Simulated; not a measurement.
# AlN (P6_3mc): Mg_Al-H, q = 0, part 2 of 2

How does the lattice of AlN (P6_3mc) respond to Mg_Al-H at charge 0, and which states lie at the filling edge? The model is a cell of 128 host atoms with 1 Mg put on a site of the host and 1 H added.

Plane-wave PAW DFT, LDA; relaxation and single points of a defect supercell.

So far. Step 2 (Relaxing the atoms, LDA): Neighbours of the added atoms: H129: N94 1.05, Al8 1.99, Al86 1.99 Å.

## (3) Single point on the relaxed structure

Level of this step: plane-wave PAW DFT, LDA; single point of a neutral defect supercell on the structure relaxed with LDA.

This run also reports how far each state near the gap is spread.

Contents of q0.point/input.yaml:

```yaml
crystal:
  checkpoint: "../q0.relax_smeared.run"
  host: checkpoint
basis:
  ecutwfc: 420
  xc_grid: 2
hamiltonian:
  xc: lda
kpoints:
  mp_grid: { grid: [1, 1, 1] }
scf:
  occupations: { method: fermi_dirac, width: 0.01 }
  max_iter: 100
output:
  forces: true
  eigenvalues: true
  charged_corrections:
    epsilon: [4.5, 4.5, 4.73]
    static_epsilon: [8.21, 8.21, 9.77]
    defect_position: [0.553083, 0.386417, 0.5]
  eigenstates: { localisation: true }
  populations: true
  band_densities: [{ bands: [v1, v1] }, { bands: [c1, c1] }]
  write_density: true
  write_potential: true
  volumetric_format: npy
  elf: true
checkpoint:
  write: "../q0.point.run"
  compress: false
  write_wavefunctions: false
  write_every: 100000
```

Started as:

```
> dft run input.yaml --threads 4 --pin off --max-ram 7536MiB --backend cpu --events-out ev --progress --plain --runs-dir out
```

Numbers of over 12 decimals in the logs are rounded to 6 here.

Log:

```text
[...]
crystal.checkpoint: the structure is that of <dir>, a `relax` run, at its step 9: its result, under lda at a charge of 0 e; 129 atoms read, 0 with a starting moment; no density is read with it (checkpoint.read); crystal.structure_sha256 for this input is
[...]
Crystal: 129 atoms, lattice volume = 1306.973 Å³
Basis set: ecut = 420 eV, 25531 PW (Γ), exchange–correlation on 200×200×160 points (8 copies of the dense FFT grid, shifted against one another)
Bands: 389, of which v1, the nominal top of the filled ones, is band 260 counted from 1 (259 counted from 0)
Symmetry: 1 space group operations
[...]
k-points: 1
[...]
SCF iter   1: F=—  HF=-58352.277419 eV  |F-HF|=—  |Δ(HF+E_count)|=         —  Δρ=8.68e-3  dr2=1.10e0  ethr=1.77e-3  ⟨swp⟩=6.0  Hψ=1775  notcnv=0  defer=56
[...]
SCF iter   8: F=-58351.903595 eV  HF=-58351.903595 eV  |F-HF|=1.01e-8  |Δ(HF+E_count)|=   1.37e-7  Δρ=1.19e-6  dr2=2.04e-8  ethr=1.92e-11  ⟨swp⟩=25.0  Hψ=3505  notcnv=0
SCF 1 converged in 8 iterations: F = -58351.903595 eV  dr2 = 2.04e-8
[...]
SCF converged after 8 iterations
Free energy (F): -58351.903595 eV
[...]
Internal energy: -58351.903595 eV  (E = F + TS)
E sigma→0 (E₀):  -58351.903595 eV
Fermi energy:    9.366523 eV
[...]
--- Forces (eV/Å), atoms counted from 1 ---
  atom   1  Al    -0.00000978     0.00006359     0.00114839
  atom   2  Al     0.00001221    -0.00035703     0.00020758
  [... 5 atoms left out ...]
  atom   8  Al    -0.00059522     0.00107859    -0.00000195
  [... 2 atoms left out ...]
  atom  11  N      0.00009002     0.00033772     0.00091924
  [... 8 atoms left out ...]
  atom  20  Al    -0.00082673    -0.00049900    -0.00023790
  [... 53 atoms left out ...]
  atom  74  N     -0.00054308    -0.00127368     0.00028926
  [... 11 atoms left out ...]
  atom  86  Al    -0.00019652    -0.00077453    -0.00018961
  [... 2 atoms left out ...]
  atom  89  N      0.00048253    -0.00012027     0.00095331
  atom  90  N     -0.00024236     0.00011015     0.00025190
  [... 3 atoms left out ...]
  atom  94  N     -0.00135728    -0.00052317     0.00069827
  [... 22 atoms left out ...]
  atom 117  Mg     0.00027642     0.00045716    -0.00057390
  [... 11 atoms left out ...]
  atom 129  H     -0.00000818    -0.00021897    -0.00050658
  max |Σ_I F_I| component: 3.52e-5 eV/Å
--- Band table (eV) ---
[...]
--- Löwdin populations: 129 sites ---
  site symbol       q [e]
     0     Al      1.9298
     1     Al      1.9169
  [... 5 atoms left out ...]
     7     Al      1.9301
  [... 2 atoms left out ...]
    10      N      6.0210
  [... 8 atoms left out ...]
    19     Al      1.9388
  [... 53 atoms left out ...]
    73      N      6.0206
  [... 11 atoms left out ...]
    85     Al      1.9296
  [... 2 atoms left out ...]
    88      N      6.0208
    89      N      6.0242
  [... 3 atoms left out ...]
    93      N      5.9978
  [... 22 atoms left out ...]
   116     Mg      8.3768
  [... 11 atoms left out ...]
   128      H      0.6991
  spilling = 0.008131 (of n_electrons = 520.000000)
--- Band densities, each state counted as filled ---
  window                                       electrons  max residual (eV)  cut levels
  bands: [v1, v1]                               2.000000             3.1e-9           0
  bands: [c1, c1]                               2.000000             2.6e-5           0
```

Elapsed: 8 s, on 4 threads of AMD EPYC 9R45, shared host; peak memory 1.8 GiB; 29 s of CPU time.

The column dr2 measures how far the density is from self-consistency, as an energy; F and HF (Harris–Foulkes) agree once it is small.

From eigenstates.tsv, first k-point; energies on the run's zero. The participation number counts the atoms that a state is spread over, of 129; bands count from 0.

```tsv
spin	band	energy (eV)	occupation	participation	largest share on	share
both	254	6.718	2.00	59.0	N125	0.05
both	255	6.852	2.00	63.7	N125	0.05
both	256	6.886	2.00	60.8	N123	0.06
both	257	6.945	2.00	28.2	N123	0.14
both	258	7.088	2.00	10.0	N111	0.21
both	259	7.209	2.00	32.6	N123	0.12
both	260	11.524	0.00	124.6	H129	0.01
both	261	12.263	0.00	50.5	H129	0.09
both	262	12.344	0.00	86.8	Al86	0.03
both	263	12.389	0.00	117.8	Mg117	0.01
both	264	12.408	0.00	98.6	Al82	0.02
```

Under LDA at the zone centre alone, the highest filled state is spread over 33 of 129 atoms, and the lowest empty one, 4.31 eV above it, is spread over 125 of 129 atoms.

Valence electrons by atom (Löwdin), nearest atoms first, with the excess over far atoms of the same element, which can also hold differences between inequivalent host sites (the log counts sites from 0):

```tsv
atom	distance from the centre (Å)	electrons	excess
N94	0.27	5.998	-0.021
H129	1.31	0.699	-
Mg117	1.85	8.377	-
Al8	2.00	1.930	0.013
Al86	2.00	1.930	0.012
Al20	2.02	1.939	0.022
N90	3.06	6.024	0.006
N89	3.07	6.021	0.003
```

Smooth density of the highest filled band in the ab plane at fractional z = 0.500, through the centre, with atoms of Al and N within 0.45 Å of it.

Values in units of 1e-2 Å⁻³, 13 rows by 16 columns, each cell a mean:
```
0.1 0.4 0.0 0.2 0.9 0.1 0.0 0.0 0.1 0.2 0.0 0.3 1.5 0.2 0.0 0.0
1.3 1.1 0.1 0.5 0.3 0.0 0.0 0.1 0.9 0.5 0.0 0.7 0.5 0.0 0.0 0.1
0.2 0.0 0.0 0.0 0.0 0.0 0.0 0.0 0.1 0.0 0.0 0.0 0.0 0.0 0.0 0.0
0.9 0.2 0.0 0.0 0.0 0.1 0.0 0.1 1.3 0.2 0.0 0.0 0.1 0.3 0.0 0.1
1.1 0.1 0.0 0.1 0.7 0.9 0.1 1.2 1.1 0.1 0.0 0.2 3.3 3.3 0.3 1.1
0.0 0.0 0.0 0.1 0.3 0.0 0.0 0.1 0.0 0.0 0.1 0.2 1.6 0.2 0.0 0.1
0.0 0.0 0.0 0.0 0.6 0.1 0.0 0.0 0.0 0.1 0.1 0.0 0.3 0.0 0.0 0.0
0.4 0.8 0.1 1.2 1.8 0.2 0.0 0.0 0.1 0.3 0.0 0.3 0.6 0.0 0.0 0.0
0.8 0.1 0.0 0.2 0.1 0.0 0.0 0.1 0.6 0.1 0.0 0.1 0.0 0.0 0.0 0.1
0.1 0.0 0.0 0.0 0.0 0.0 0.0 0.0 0.1 0.0 0.0 0.0 0.0 0.0 0.0 0.0
1.2 0.1 0.0 0.0 0.1 0.4 0.0 0.3 0.8 0.1 0.0 0.0 0.1 0.5 0.0 0.5
0.2 0.0 0.0 0.1 0.7 0.2 0.0 0.2 0.1 0.0 0.0 0.1 0.9 0.3 0.0 0.3
0.0 0.0 0.0 0.0 0.1 0.0 0.0 0.0 0.0 0.0 0.0 0.0 0.1 0.0 0.0 0.0
```
Columns run along a (14.6 Å), rows up along b (14.6 Å). Atoms in or near the plane, at fractional coordinates: Al at (0.21, 0.04), Al at (0.45, 0.29), Al at (0.17, 0.33), Al at (0.42, 0.08), N at (0.01, 0.18), N at (0.26, 0.43), N at (0.05, 0.39), N at (0.30, 0.14), Al at (0.21, 0.54), Al at (0.46, 0.79), Al at (0.17, 0.83), Al at (0.42, 0.59), N at (0.01, 0.68), N at (0.26, 0.93) and more.

Smooth density of the lowest empty band in the ab plane at fractional z = 0.500, through the centre, with atoms of Al and N within 0.45 Å of it.

Ten steps, logarithmic in the rise over the least value, from '0' (0.02 × 1e-2 Å⁻³) to '9' (2.02 × 1e-2 Å⁻³), each cell a mean:
```
43323443136640344444443223442157622444444
15652232179971355554136641330589851455542
48985032046631455553279972231256513455540
26651111232234445543146640122232334445441
22123322455554444321221233323455544333221
12234433445554444321122344433455554333211
66313443344332334412565123444444332334304
98603454420465213206897314554421565123137
76314555413798502204664134554305897402115
22334444312565201113333444444303675101122
55544333212222332245666554432222223332245
55544443212223443345677665554222234444345
43333444136640344455666666654256522444444
15652232179971355555433323542589851455543
58984032057641456553268872341477623566540
36751111223334455543268861121244445555541
22223322455555443322122212223567665443221
12234433455655444321111233334567765444311
66313444444433345413676124444555543344304
99614555531466323306998324555432675123137
66225566523899613304664145555316998313215
22344555522576202223333444554304664122222
55544443222222343235555543332122234443345
55544443212223444344555544432112234554445
```
Columns run along a (14.6 Å), rows up along b (14.6 Å). Atoms in or near the plane, at fractional coordinates: Al at (0.21, 0.04), Al at (0.45, 0.29), Al at (0.17, 0.33), Al at (0.42, 0.08), N at (0.01, 0.18), N at (0.26, 0.43), N at (0.05, 0.39), N at (0.30, 0.14), Al at (0.21, 0.54), Al at (0.46, 0.79), Al at (0.17, 0.83), Al at (0.42, 0.59), N at (0.01, 0.68), N at (0.26, 0.93) and more.

Electrostatic potential energy in the ab plane at fractional z = 0.500, through the centre, with atoms of Al and N within 0.45 Å of it. With pseudopotentials it is smooth inside the atoms' cores, unlike the true potential.

Values in eV, 13 rows by 16 columns, each cell a mean:
```
  7   7   8  -4 -21   9  11  11   7   6   8  -4 -21   9  11  11
-20 -16  -1  -4  -4  10   9   6 -20 -17  -1  -4  -4  10   9   6
  1   5  -3  -1  10  11  -1  -2   1   5  -3  -1  10  11  -1  -2
-11   9  10  11  10  10   6  -4 -11  10  10  11  10  10   6  -3
-16   9  10   9 -19 -15   1  -6 -16  10  10   9 -17 -17   1  -6
 10  11   1  -2  -2   2  -3  -2  10  11   2  -2  -2   2  -3  -3
 10  10   3  -3  -1  10   7   9  10  10   3  -3  -2  10   7   9
-10  -9   6  -7 -26   9  11  11  -2  -3   6  -6 -27   8  10  11
 -8  -5  -3  -3  10  11   4  -2 -10  -7  -4  -4   8  11   4  -2
  3   9   2   6  10  10  -2  -3   4   9   2   4  10  10   0  -3
-29   8  11  11  -1  -1   8  -6 -29   9  11  11  -1  -1   8  -5
  6  11   7   1 -14 -11  -3  -3   5  11   7   1 -15 -11  -3  -3
 10  11  -1  -2   2   7  -2   2  10  11  -1  -2   2   7  -2   2
```
Columns run along a (14.6 Å; values clipped at the 3rd and 97th percentile), rows up along b (14.6 Å). Atoms in or near the plane, at fractional coordinates: Al at (0.21, 0.04), Al at (0.45, 0.29), Al at (0.17, 0.33), Al at (0.42, 0.08), N at (0.01, 0.18), N at (0.26, 0.43), N at (0.05, 0.39), N at (0.30, 0.14), Al at (0.21, 0.54), Al at (0.46, 0.79), Al at (0.17, 0.83), Al at (0.42, 0.59), N at (0.01, 0.68), N at (0.26, 0.93) and more.

From the caveats of place-levels on the LDA run of this state at the zone centre alone, each cut to its opening words:

- charge 0: its only k-point is the zone centre, where a defect's energies can be off by tenths of an eV or more

## (4) Summary of results

```yaml
charge: 0
total_moment: none, the run has no spin polarisation
energy_gained_in_the_first_finished_relaxation_of_this_state_as_set_up: 4.74 eV, from the start as set up
largest_displacement_from_the_places_given_at_the_start: 0.29 Å
atoms_nearest_to_the_centre: N 0.27, H 1.31, Mg 1.85, Al 2.00, Al 2.00, Al 2.02 Å
highest_filled_state_at_the_first_k_point: spread over 33 of 129 atoms
lowest_empty_state_at_the_first_k_point: 4.31 eV above it, spread over 125 of 129 atoms
```

**Reading.** At charge 0 the cell relaxes by 4.74 eV from its start (a figure that depends in part on that start) in its first finished relaxation; after the last one (LDA) atoms stand up to 0.29 Å from the places given at the start; at the first k-point the highest filled state is spread over 33 of 129 atoms and the lowest empty one lies 4.31 eV above it. place-levels (LDA) holds charge 0 at 0 μB. The energy fell by 4.744 eV from the randomly displaced start; against the sites as typed, H129 ends farthest off, by 0.29 Å. Limits: sampling at the zone centre alone can move energies of charged and open-shell states by tenths of an eV or more in cells of this size; LDA makes the gap too small and tends to spread out bound carriers.

[Logs are printed without paths, hosts, clocks, repeated set-up lines and the standing remarks that a program may print on its own settings, such as how far it seeks lower states.]

[Hosts, paths, dates, database ids (printed as entryN), source tags and the programs' standing remarks are cut or masked in the printed files.]

[A defect's name tells the site on which it was built; relaxed atoms can leave that site.]

[For some hosts the program warned that the k-mesh of the response run may be too coarse for force constants and the static dielectric constant; such warnings are not shown here.]
